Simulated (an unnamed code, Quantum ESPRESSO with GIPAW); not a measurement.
# From a field gradient to a quadrupolar line: 35Cl in BaHCl

A plane-wave PAW calculation (PBE, the unnamed code) gives this electric field gradient, in 10²¹ V/m² and Cartesian axes, at one Cl site of BaHCl (atom 3; bound to Ba5; site symmetry 4mm):

```
      0.6294        0.0000        0.0000
      0.0000        0.6294        0.0000
      0.0000        0.0000       -1.2589
```

35Cl has spin 3/2, Q = -0.08112 barn and |γ|/2π = 4.1765 MHz/T. The cell is the P4/nmm form of a database entry, hydrogen atoms relaxed, static and at 0 K, with no spin-orbit coupling beside its heavy atoms. 

**Task.** Find C_Q, η_Q and ν_Q, and the shift and width of the central transition under fast MAS at 14.1 T and 20 T.

1. The tensor is symmetric and traceless. Its eigenvalues, ordered by size, are V_xx = 0.6294, V_yy = 0.6294 and V_zz = -1.2589.

2. η_Q = (V_xx − V_yy)/V_zz = 0.000.

3. C_Q = eQV_zz/h. One unit of 10²¹ V/m² with one barn gives 24.18 MHz, so C_Q = 24.18 × −0.08112 × −1.2589 = 2.469 MHz. A spectrum shows its size, not its sign.

4. ν_Q = 3C_Q/[2I(2I−1)] = 1.235 MHz in size, and P_Q = |C_Q|√(1 + η²/3) = 2.469 MHz.

5. The resonances lie at ν0 = 58.89 and 83.53 MHz, so ν_Q/ν0 is 0.021 at most and second order holds. The centre of gravity moves by δ_Q = −(3/40)(P_Q/ν0)² F × 10⁶ ppm, with F = [I(I+1) − 3/4]/[I²(2I−1)²] = 0.3333: -44.0 ppm at 14.1 T and -21.8 ppm at 20 T.

6. Summing the second-order term over orientations gives a full width of 94.2 ppm (5.5 kHz) and 46.8 ppm (3.9 kHz). In ppm both fall as 1/B²: (14.1/20)² = 0.497. The spinning rate must pass the static width for this shape to show cleanly.

Run time: 5.8 s on 2 threads of Arm Neoverse N1, shared host (unnamed code, SCF and fields at the nuclei, PBE, BaHCl, 6 atoms, k-mesh 4×4×3, cutoff 420 eV).

[Banner, clock, file and message-heading lines were taken out of the pw.x and gipaw.x logs.]

[Logs are printed without paths, hosts, clocks, repeated set-up lines and the standing remarks that a program may print on its own settings, such as how far it seeks lower states.]

[Hosts, paths, dates, database ids (printed as entryN), source tags and the programs' standing remarks are cut or masked in the printed files.]

[This study's Quantum ESPRESSO runs used a patched development version (8.0dev).]
